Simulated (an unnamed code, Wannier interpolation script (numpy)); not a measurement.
# HfS: Hall response under strain, part 2 of 2

How sensitive is the Hall response of HfS to the lattice?

unnamed code; PBE, plane waves, spinors with spin–orbit coupling; Wannier interpolation.

So far. Step 5 (SCF on spinors, the unnamed code): The run, held to time reversal, converged; its Fermi energy lies at 18.18 eV on this program's zero. Step 6 (Wannier functions): The run wrote the overlaps, projections and energies for the next step.

## (8) SCF on spinors, the unnamed code

Level of this step: PBE plane-wave DFT on spinors with spin-orbit coupling, PAW potentials (unnamed code).

The cell is changed (volume strain -0.060, counted from the unstrained cell), and the chain is run anew.

The cell differs from the one that the last finished run ended in (a 3.419 → 3.316 Å, b 3.419 → 3.316 Å, c 3.463 → 3.359 Å).

File input.yaml:

```yaml
crystal:
  lattice:
    - [3.31609097, 0.0, 0.0]
    - [-1.65804549, 2.87181902, 0.0]
    - [0.0, 0.0, 3.35923191]
  atoms:
    - { symbol: Hf, position: [0.0, 0.0, 0.0] }
    - { symbol: S, position: [0.66666667, 0.33333333, 0.5] }
kpoints:
  mp_grid: { grid: [7, 7, 6] }
  band_path:
    path:
      - [0.0, 0.0, 0.0]
      - [0.4999999999, -9.0e-10, 0.0]
      - [0.3333333333, 0.3333333325, 0.0]
      - [0.0, 0.0, 0.0]
      - [0.0, 0.0, 0.5]
      - [0.4999999999, -9.0e-10, 0.5]
    npoints: 15
scf:
  occupations: { method: fermi_dirac, width: 0.05 }
  n_extra_bands: 12
  max_iter: 120
hamiltonian:
  xc: pbe
magnetization:
  noncollinear: true
  spin_orbit: true
output:
  write_bands: true
  eigenvalues: true
checkpoint:
  write: ck
```

The run is started by

```console
> dft run input.yaml --threads 4 --pin off --max-ram 9216MiB --backend cpu --events-out ev --progress --plain --runs-dir out
```

Numbers of over 12 decimals in the logs are rounded to 6 here.

What it wrote:

```text
[...]
Crystal: 2 atoms, lattice volume = 31.991 Å³
Basis set: ecut = 420 eV, 635 PW (Γ)
Bands: 44, of which v1, the nominal top of the filled ones, is band 32 counted from 1 (31 counted from 0)
Symmetry: 12 space group operations + 12 with time reversal
[...]
k-points: 32 of 294 (time reversal used)
Projection manifold: j_resolved (fully-relativistic pseudo-atomic orbitals)
[...]
k-point 0: bands = [... 28 lower, 16.1633, 16.1633, 16.5744, 16.5744, 21.9608, 21.9608, 22.5826, 22.5826, ... 8 higher]
  k-point 1: bands = [... 28 lower, 15.9172, 15.9582, 18.4780, 18.4780, 20.7881, 20.9727, 20.9727, 21.1219, ... 8 higher]
  k-point 2: bands = [... 28 lower, 16.1840, 16.2502, 19.7214, 20.0105, 20.0321, 20.0321, 20.7940, 20.7940, ... 8 higher]
  k-point 31: bands = [... 28 lower, 14.7442, 14.7644, 19.1430, 19.3336, 23.2971, 23.3465, 23.7825, 24.1275, ... 8 higher]
[key lines of the parts left out:]
SCF converged after 8 iterations
Magnetization: |M| = 0.0000 μB,  M = (+0.0000, +0.0000, +0.0000) μB
Free energy (F): -16644.952263 eV
Fermi energy:    20.017774 eV
```

The job ended after 3.3 s (4 threads of AMD EPYC 9R14 (Zen 4), shared host; peak memory 0.57 GiB; 12 s of CPU time).

Numbers from this step:

```yaml
fermi_energy: 20.02 eV
```

The run, held to time reversal, converged; its Fermi energy lies at 20.02 eV on this program's zero.

## (9) The Wannier set

The Wannier step is made anew for this run.

Trial orbitals: Hf 6s, Hf 5d and S 3p (18 spinor functions). The windows are counted from the Fermi energy of the run before: outer to 14.3 eV above it, frozen to 2.8 eV.

input.yaml, the sections that differ from step 8:

```yaml
kpoints:
  mp_grid: { grid: [7, 7, 6] }
checkpoint:
  read: ck
output:
  wannier:
    kmesh: [5, 5, 4]
    projections:
      - { species: Hf, l: s, shell: 6 }
      - { species: Hf, l: d, shell: 5 }
      - { species: S, l: p, shell: 3 }
    seedname: w
    disentanglement: { window: [10.65, 34.32], frozen_window: [10.65, 22.83] }
# crystal, scf, hamiltonian, magnetization: as in step 8
```

What it wrote:

```text
[...]
Crystal: 2 atoms, lattice volume = 31.991 Å³
Basis set: ecut = 420 eV, 635 PW (Γ)
Bands: 44, of which v1, the nominal top of the filled ones, is band 32 counted from 1 (31 counted from 0)
Symmetry: 12 space group operations + 12 with time reversal
[...]
k-points: 32 of 294 (time reversal used)
Projection manifold: j_resolved (fully-relativistic pseudo-atomic orbitals)
[...]
k-point 0: bands = [... 28 lower, 16.1633, 16.1633, 16.5743, 16.5743, 21.9608, 21.9608, 22.5826, 22.5826, ... 8 higher]
  k-point 1: bands = [... 28 lower, 15.9172, 15.9582, 18.4780, 18.4780, 20.7881, 20.9727, 20.9727, 21.1219, ... 8 higher]
  k-point 2: bands = [... 28 lower, 16.1840, 16.2502, 19.7214, 20.0105, 20.0321, 20.0321, 20.7940, 20.7940, ... 8 higher]
  k-point 31: bands = [... 28 lower, 14.7442, 14.7644, 19.1430, 19.3336, 23.2971, 23.3465, 23.7824, 24.1275, ... 8 higher]
[key lines of the parts left out:]
SCF converged after 2 iterations
Magnetization: |M| = 0.0000 μB,  M = (+0.0000, +0.0000, +0.0000) μB
Free energy (F): -16644.952263 eV
Fermi energy:    20.017743 eV
```

It took 4.7 s on 4 threads; peak memory 0.59 GiB.

The run wrote the overlaps, projections and energies for the next step.

## (10) Sums over the zone

The script again builds its own model from the overlaps and sums it.

File berry.in:

```
seed = w
model = projections
fermi_energy = 20.01777
temperature = 100
threads = 4
electrons = 8
meshes = 35 35 28  75 75 60  110 110 88
reduce_mesh = true
outer_window = 10.65 34.14
frozen_window = 10.65 23.02
subspace_iterations = 15
spread_steps = 150
start = atomic
broadening = 0.1
plane = -0.0 -0.5 -0.5  0 1 0  0 0 1
plane_points = 61
node_window = 0.2
node_mesh = 14
bands_file = bands.tsv
path = 0 0 0  0.5 -9e-10 0  0.33333333 0.33333333 0  0 0 0  0 0 0.5  0.5 -9e-10 0.5
check_window = 1.5
```

The run is started by

```console
> python berry.py berry.in
```

What it wrote:

```text
Wannier interpolation of Berry-phase quantities

 bands 54, functions 18, k-points 100 (5 5 4), neighbours 8
 states in the outer window: 22 to 28; frozen: 8 to 16
 subspace: Omega_I = 34.0021 A^2 after 15 iterations; least singular value of the projections 3.01e-01; spread descent 93 steps; share on the trial orbitals 0.9724
 total spread 39.2948 A^2
   n      centre (A)                     spread (A^2)
   1    0.0000    0.0048    0.0000     3.8894
   2    0.0000    0.0048    0.0000     3.8894
   3    0.0000   -0.0018    0.0000     2.1596
   4    0.0000   -0.0018    0.0000     2.1596
   5    0.0000   -0.0577    0.0000     2.1588
   6    0.0000   -0.0577    0.0000     2.1588
[...]
sums are averaged over 24 operations of the point group (12 with time reversal)
 Fermi level of the model for 8 electrons at 100 K: 19.8913 eV (-127 meV from the typed one)

 bands on the path within 1.5 eV of the Fermi level: miss against the run's own, r.m.s. 74.6 meV, largest 347 meV (403 levels)
 model ready after 4 s

 anomalous Hall conductivity at the Fermi level (S/cm)
   mesh            T = 0: yz          zx          xy    |  T: yz          zx          xy       seconds   points summed
   35   35   28          0.0         0.0         0.0  |         0.0         0.0         0.0       3.3     34300
   75   75   60          0.0         0.0         0.0  |         0.0         0.0         0.0       2.1     21600
  110  110   88          0.0         0.0         0.0  |         0.0         0.0         0.0       5.8     62400
 mesh 35 35 28: spin Hall z:xy x:yz y:zx    -400.5    -156.7    -169.2; orbital    2329.2    1141.3    1334.5; Nernst   0.000   0.000   0.000
 mesh 75 75 60: spin Hall z:xy x:yz y:zx    -397.8    -141.7    -156.1; orbital    2347.7    1184.5    1320.4; Nernst   0.000   0.000   0.000
 mesh 110 110 88: spin Hall z:xy x:yz y:zx    -400.8    -146.7    -166.0; orbital    2346.1    1159.4    1319.9; Nernst   0.000   0.000   0.000
 largest part removed by the averaging on the shifted mesh 35 35 28 (noise of model and mesh): ahc 4, shc 27, ohc 77

 at the Fermi level, T = 100 K: states below 8.000, density of states 0.109 /eV a cell
[...]
plasma energies xx yy zz (eV):    0.567    0.567    1.107
[...]
spin Hall conductivity ((hbar/e) S/cm); rows current, columns field
   x         0.0        0.0        0.0
             0.0        0.0     -146.7
             0.0      166.0        0.0
   y         0.0        0.0      146.7
             0.0        0.0        0.0
          -166.0        0.0        0.0
   z         0.0     -400.8        0.0
           400.8        0.0        0.0
             0.0        0.0        0.0
 orbital (atom-centred) Hall conductivity ((hbar/e) S/cm); rows current, columns field
   x         0.0        0.0        0.0
             0.0        0.0     1159.4
             0.0    -1319.9        0.0
   y         0.0        0.0    -1159.4
             0.0        0.0        0.0
          1319.9        0.0        0.0
   z         0.0     2346.1        0.0
         -2346.1        0.0        0.0
             0.0        0.0        0.0
[...]
curvature map on 61 x 61 points: largest |Omega| x y z (A^2)       14.6        0.0        0.0

 touching points of neighbouring bands within 0.2 eV: 7 found (0 s; the search isn't exhaustive)
    k (fractional)              lower band  E-EF (eV)  Chern number
   0.0000   0.0051  -0.5000        9       0.149 line or unresolved
   0.0000   0.0000   0.3173        8       0.097 line or unresolved
   0.0000   0.0000  -0.3173        8       0.097 line or unresolved
  -0.3824  -0.2817   0.0000        8       0.094 line or unresolved
  -0.2812  -0.3828   0.0000        8       0.095 line or unresolved
   0.3106   0.2719   0.0000        8       0.101 line or unresolved
   0.3301   0.4018   0.0000        8       0.073 line or unresolved

 done after 17 s
```

It took 17 s on 4 threads; peak memory 0.23 GiB; 54 s of CPU time.

The model misses the run's bands near the Fermi energy by more than 50 meV r.m.s. or 400 meV, so its sums are not taken as properties.

Numbers from this step:

* least singular value of the projections: 0.3012
* miss along the path near the Fermi energy, r.m.s.: 0.07457 eV
* miss along the path near the Fermi energy, largest: 0.3469 eV

## (11) What came out

| Quantity | Value |
| --- | --- |
| comparison | none obtained |

**Reading.** Fewer than two runs gave values that stand (unstrained: the model missed its limits, volume strain +0.030: the model missed its limits and volume strain -0.060: the model missed its limits), so the series gives no comparison.

[Logs and program files are shortened in this print: banners, set-up blocks, solver, clock and traceback lines can be left out without a mark of their own.]

[Logs are printed without paths, hosts, clocks, repeated set-up lines and the standing remarks that a program may print on its own settings, such as how far it seeks lower states.]

[Hosts, paths, dates, database ids (printed as entryN), source tags and the programs' standing remarks are cut or masked in the printed files.]

[Where a cell is said to come from a database of computed structures, the database is the Materials Project.]

[Lattice constants of own cells that a recipe calls measured were typed without a cited source.]
